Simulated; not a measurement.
# A test for a periodic distortion in a T-CrSe2 monolayer in a cell of 2 units, part 2 of 4

Does a charge-density wave form in a T-CrSe2 monolayer in a cell of 2 units, and how would photoemission show it?

DFT, PBE, plane-wave PAW, default files, scalar-relativistic (the session's first sound run).

So far, work function, upper face (eV): step 2 (the plain sheet) 5.65.

**3. Relaxation**

System of this step: CrSe2. The cell holds 6 atoms: 4 Se and 2 Cr. Its edges and angles: a = 6.111 Å, b = 3.528 Å, c = 17.854 Å, α = 90.0°, β = 90.0°, γ = 90.0°. It derives from CrSe2. How the cell was made: rattled sheet; phase: T; cells: 2; start displacement (Å): 0.12. Regions: L1, 2 atoms (2 Se); L2, 2 atoms (2 Cr); L3, 2 atoms (2 Se). Vacuum lies along c.

Random displacements break the small cell's symmetry, so a distortion can grow if it lowers the energy.

Input file input.yaml:

```yaml
crystal:
  lattice:
    - [5.292098706, 3.055394612, 0.0]
    - [-1.764032902, 3.055394612, 0.0]
    - [0.0, 0.0, 17.8535955168]
  atoms:
    - { symbol: Se, position: [0.67110414, 0.01878714, 0.585218] }
    - { symbol: Se, position: [0.18728903, 0.52007758, 0.56990566] }
    - { symbol: Cr, position: [0.01506073, 0.01923869, 0.50113686], spin: 3.0 }
    - { symbol: Cr, position: [0.50649255, 0.49760238, 0.49578964], spin: 3.0 }
    - { symbol: Se, position: [0.85334994, 0.50959236, 0.42713609] }
    - { symbol: Se, position: [0.32710849, 1.01492123, 0.41780863] }
magnetization:
  spin_polarized: true
kpoints:
  mp_grid: { grid: [6, 10, 1] }
scf:
  occupations: { method: fermi_dirac, width: 0.02 }
  n_extra_bands: 8
hamiltonian:
  xc: pbe
  pseudopotentials: { kind: paw }
output:
  forces: true
  write_potential: true
  volumetric_format: []
relax:
  f_tol: 0.015
  max_steps: 90
```

The run is started by

```console
> dft run input.yaml --threads 4 --pin off --max-ram 12288MiB --backend cpu --events-out ev --progress --plain --runs-dir out
```

Numbers of over 12 decimals in the logs are rounded to 6 here.

The program printed:

```text
Warning: the band count 54 (scf.n_extra_bands) hosts the net moment |M| = 6.0000 μB (N_el = 92) but caps the reachable moment at 2·n_bands − N_el = 16.0000 μB, below the 59 bands that the automatic rule leaves for it — a moment growing past the seed, or the majority channel's smearing tail, pins there with fewer empty majority states than that count leaves; raise or omit scf.n_extra_bands unless the cap is intended
[...]
Crystal: 6 atoms, lattice volume = 384.910 Å³
Basis set: ecut = 420 eV, 7517 PW (Γ), exchange–correlation on 90×48×240 points (8 copies of the dense FFT grid, shifted against one another)
Bands: 54, of which v1, the nominal top of the filled ones, is band 46 counted from 1 (45 counted from 0)
Symmetry: 1 space group operations
[...]
k-points: 32 of 60 (time reversal used)
[...]
Starting moments: Σ|m| = 6 μB on 2 of 6 sites
[...]
SCF iter   1: F=—  HF=-28636.058400 eV  |F-HF|=—  |Δ(HF+E_count)|=         —  Δρ=3.73e-2 (↑3.73e-2 ↓2.33e-2)  dr2=1.46e1  dr2_m=4.66e-1  M=4.067 μB ∫|m|=5.624 μB  β_m=0.30  ethr=3.10e-3  ⟨swp⟩=8.0  Hψ=14357  notcnv=0
[...]
SCF iter  16: F=-28634.028333 eV  HF=-28634.028334 eV  |F-HF|=1.25e-7  |Δ(HF+E_count)|=   2.36e-6  Δρ=3.49e-6 (↑3.49e-6 ↓2.04e-6)  dr2=1.75e-7  dr2_m=6.55e-9  M=4.201 μB ∫|m|=6.179 μB  ethr=2.96e-10  ⟨swp⟩=7.8  Hψ=24464  notcnv=0
SCF 1 converged in 16 iterations: F = -28634.028333 eV  dr2 = 1.75e-7
[...]
relax step   1: F+E_penalty+E_count = -28634.02833347 eV  Δ(F+E_penalty+E_count) = +0.000e0 eV  max|allowed force component| = 1.871e0 eV/Å  Δτ_max = 0.0000 Å  (16 SCF iters, dr2 threshold 5.63e-6 eV, accepted)
[...]
Starting moments: Σ|m| = 6 μB on 2 of 6 sites; this step starts from the density that it was given
[...]
iter 1 solved again at ethr=1.24e-4 eV; its pass at ethr=3.10e-3 eV (dr2=1.14e-1 eV) is discarded
[...]
SCF iter   6: F=-28634.404761 eV  HF=-28634.404761 eV  |F-HF|=3.29e-7  |Δ(HF+E_count)|=   1.70e-5  Δρ=1.94e-5 (↑1.94e-5 ↓1.06e-5)  dr2=2.07e-6  dr2_m=5.22e-7  M=4.279 μB ∫|m|=6.363 μB  ethr=1.09e-8  ⟨swp⟩=9.0  Hψ=26400  notcnv=0
SCF 2 converged in 6 iterations: F = -28634.404761 eV  dr2 = 2.07e-6
[...]
relax step   2: F+E_penalty+E_count = -28634.40476091 eV  Δ(F+E_penalty+E_count) = -3.764e-1 eV  max|allowed force component| = 2.650e-1 eV/Å  Δτ_max = 0.1918 Å  (6 SCF iters, dr2 threshold 1.00e-4 eV, accepted)
SCF iter   1: F=—  HF=-28634.425655 eV  |F-HF|=—  |Δ(HF+E_count)|=         —  Δρ=2.70e-3 (↑2.70e-3 ↓1.72e-3)  dr2=2.11e-2  dr2_m=1.26e-2  M=4.281 μB ∫|m|=6.336 μB  β_m=0.65  ethr=1.58e-4  ⟨swp⟩=3.4  Hψ=7064  notcnv=0  defer=114
[...]
SCF iter   6: F=-28634.433936 eV  HF=-28634.433936 eV  |F-HF|=7.94e-9  |Δ(HF+E_count)|=   2.18e-6  Δρ=1.04e-5 (↑1.04e-5 ↓6.42e-6)  dr2=5.10e-7  dr2_m=1.87e-7  M=4.283 μB ∫|m|=6.336 μB  ethr=2.29e-9  ⟨swp⟩=8.0  Hψ=24443  notcnv=0
SCF 3 converged in 6 iterations: F = -28634.433936 eV  dr2 = 5.10e-7
relax step   3: F+E_penalty+E_count = -28634.43393573 eV  Δ(F+E_penalty+E_count) = -2.917e-2 eV  max|allowed force component| = 2.537e-1 eV/Å  Δτ_max = 0.0605 Å  (6 SCF iters, dr2 threshold 4.39e-6 eV, accepted)
[...]
relax step   4: F+E_penalty+E_count = -28634.39915238 eV  Δ(F+E_penalty+E_count) = +3.478e-2 eV  max|allowed force component| = 5.752e-1 eV/Å  Δτ_max = 0.1951 Å  (7 SCF iters, dr2 threshold 4.02e-6 eV, rejected (line search))
[...]
relax step   5: F+E_penalty+E_count = -28634.45300144 eV  Δ(F+E_penalty+E_count) = -1.907e-2 eV  max|allowed force component| = 4.660e-1 eV/Å  Δτ_max = 0.0973 Å  (9 SCF iters, accepted)
[...]
relax step   6: F+E_penalty+E_count = -28634.47501542 eV  Δ(F+E_penalty+E_count) = -2.201e-2 eV  max|allowed force component| = 2.340e-1 eV/Å  Δτ_max = 0.1000 Å  (5 SCF iters, dr2 threshold 1.00e-4 eV, accepted)
[...]
relax step   7: F+E_penalty+E_count = -28634.48785331 eV  Δ(F+E_penalty+E_count) = -1.284e-2 eV  max|allowed force component| = 4.868e-2 eV/Å  Δτ_max = 0.0526 Å  (6 SCF iters, dr2 threshold 1.38e-5 eV, accepted)
SCF iter   1: F=—  HF=-28634.487785 eV  |F-HF|=—  |Δ(HF+E_count)|=         —  Δρ=7.70e-4 (↑7.70e-4 ↓4.41e-4)  dr2=9.14e-4  dr2_m=1.12e-3  M=4.193 μB ∫|m|=6.169 μB  β_m=0.65  ethr=1.14e-5  ⟨swp⟩=2.3  Hψ=6393  notcnv=0  defer=103
[...]
SCF iter   7: F=-28634.488526 eV  HF=-28634.488526 eV  |F-HF|=2.50e-8  |Δ(HF+E_count)|=   8.02e-8  Δρ=1.92e-6 (↑1.92e-6 ↓1.52e-6)  dr2=6.63e-8  dr2_m=1.80e-9  M=4.193 μB ∫|m|=6.168 μB  ethr=3.38e-11  ⟨swp⟩=6.3  Hψ=19623  notcnv=0
SCF 8 converged in 7 iterations: F = -28634.488526 eV  dr2 = 6.63e-8
relax step   8: F+E_penalty+E_count = -28634.48852596 eV  Δ(F+E_penalty+E_count) = -6.726e-4 eV  max|allowed force component| = 1.173e-2 eV/Å  Δτ_max = 0.0104 Å  (7 SCF iters, accepted)
NSCF: frozen V_eff on 32 k-points
the band table was solved once a step of the walk had ended and its energy, with any forces and stress, was formed, with the checks that follow a solve (16345 applications of the Hamiltonian). They found nothing against the state; the energy, forces and stress were not computed again (output.eigenvalues in the input reference)
WARN: The input density's exchange-correlation potential varies sharply where the density is thin. Do not read a vacuum level from v_tot or v_xc, or from such a field of the output density. On a cell that repeats whose density bears no net charge and no dipole along the vacuum's axis use v_es (v_loc + v_h of the components); under efield.dipole_correction with no amplitude use v_es + v_field, which holds any external [...]
SCF converged after 7 iterations
Magnetization: 4.1934 μB (48.0967 up, 43.9033 down)
Absolute magnetization: 6.1276 μB (∫|ρ↑−ρ↓|, with the PAW one-centre terms)
[...]
Per-site moments (μB) at R_I (Å): [(-0.171409, 1.031495), (-0.147347, 1.002971), (2.286848, 1.002987), (2.286803, 1.002971), (-0.171440, 1.031536), (-0.147382, 1.002987)]
Free energy (F): -28634.488526 eV
[...]
Internal energy: -28634.485654 eV  (E = F + TS)
E sigma→0 (E₀):  -28634.487090 eV
Entropy (-TS):   -0.002872 eV (-0.479 meV/atom)
Fermi energy:    -0.611498 eV
[...]
--- Forces (eV/Å), atoms counted from 1 ---
  atom   1  Se    -0.01172606    -0.00717667     0.00397666
  atom   2  Se     0.00146264     0.00097139    -0.00979280
  atom   3  Cr     0.00166875    -0.00014884     0.00838455
  atom   4  Cr    -0.00146365     0.00072806    -0.00888445
  atom   5  Se     0.01139616     0.00648961    -0.00343075
  atom   6  Se    -0.00133801    -0.00086337     0.00974782
  max |Σ_I F_I| component: 1.03e-6 eV/Å
--- Band table (eV; the first three rows and the last of 64) ---
  k-point 0 ↑: bands = [... 42 lower, -1.7868, -1.6833, -1.4315, -1.4187, -1.3063, -1.0361, 0.2717, 0.2860, ... 4 higher]
  k-point 1 ↑: bands = [... 42 lower, -1.9702, -1.6733, -1.4117, -1.2887, -1.2117, -0.9675, 0.0237, 0.2637, ... 4 higher]
  k-point 2 ↑: bands = [... 42 lower, -2.2978, -1.6746, -1.6018, -1.1174, -1.0875, -0.8046, -0.2619, 0.0679, ... 4 higher]
  k-point 31 ↓: bands = [... 42 lower, -1.9994, -1.9988, 0.0885, 0.0889, 1.3240, 1.3242, 1.5869, 1.5870, ... 4 higher]
--- Relaxed structure (8 steps of the walk, 7 accepted, 0 SCFs on fresh bases) ---
  F+E_penalty+E_count = -28634.48852596 eV   max|allowed force component| = 1.173e-2 eV/Å
  atoms:
    - { symbol: Se, position: [0.678685, 0.013310, 0.574157] }
    - { symbol: Se, position: [0.174235, 0.513416, 0.586688] }
    - { symbol: Cr, position: [0.037023, 0.013506, 0.498170] }
    - { symbol: Cr, position: [0.483100, 0.513219, 0.500831] }
    - { symbol: Se, position: [0.841465, 0.513449, 0.424834] }
    - { symbol: Se, position: [0.345896, 1.013320, 0.412314] }
```

Elapsed: 5.1 min, on 4 threads of Arm Neoverse V1, shared host; peak memory 1.7 GiB; 20 min of CPU time.

The steps of the relaxation:

```tsv
step	energy less that of the first step (eV)	largest force component (eV/Å)
1	0.0000	1.8710
2	-0.3764	0.2650
3	-0.4056	0.2537
4	-0.3708	0.5752
5	-0.4247	0.4660
6	-0.4467	0.2340
7	-0.4595	0.0487
8	-0.4602	0.0117
```

Relaxation step 4 was tried and not accepted.

The atoms that moved most (Å):

```tsv
atom	dx	dy	dz	length
Se2	-0.057	-0.060	0.300	0.311
Se1	0.050	0.006	-0.197	0.204
Cr4	-0.151	-0.024	0.090	0.178
Se6	0.102	0.053	-0.098	0.151
Cr3	0.126	0.050	-0.053	0.146
Se5	-0.070	-0.025	-0.041	0.085
```

The relaxed structure:

```xyz
6
Lattice="5.2921 3.0554 0.0000 -1.7640 3.0554 0.0000 0.0000 0.0000 17.8536" Properties=species:S:1:pos:R:3
Se    3.5682    2.1143   10.2508
Se    0.0164    2.1010   10.4745
Cr    0.1721    0.1544    8.8941
Cr    1.6513    3.0441    8.9416
Se    3.5474    4.1398    7.5848
Se    0.0430    4.1529    7.3613
```

This step gave:

```
free energy               : -28634.4885 eV
energy at zero smearing   : -28634.4871 eV
smearing term TS          : 0.002872 eV
Fermi energy              : -0.6115 eV
magnetization             : 4.193 μB
absolute magnetization    : 6.128 μB
site moments              : -0.1714, -0.1473, 2.287, 2.287, -0.1714, -0.1474 μB
symmetry operations       : 1
work function, upper face : 5.527 eV
work function, lower face : 5.527 eV
```

The relaxation ends 77 meV an atom lower, with a largest force component of 0.012 eV/Å.

(Continued in part 3 of 4.)

[Logs are printed without paths, hosts, clocks, repeated set-up lines and the standing remarks that a program may print on its own settings, such as how far it seeks lower states.]

[Hosts, paths, dates, database ids (printed as entryN), source tags and the programs' standing remarks are cut or masked in the printed files.]

[Maps of the electrostatic potential energy from the program leave out the sawtooth potential of an applied field or a dipole correction, so their vacuum need not be flat; work functions include it.]
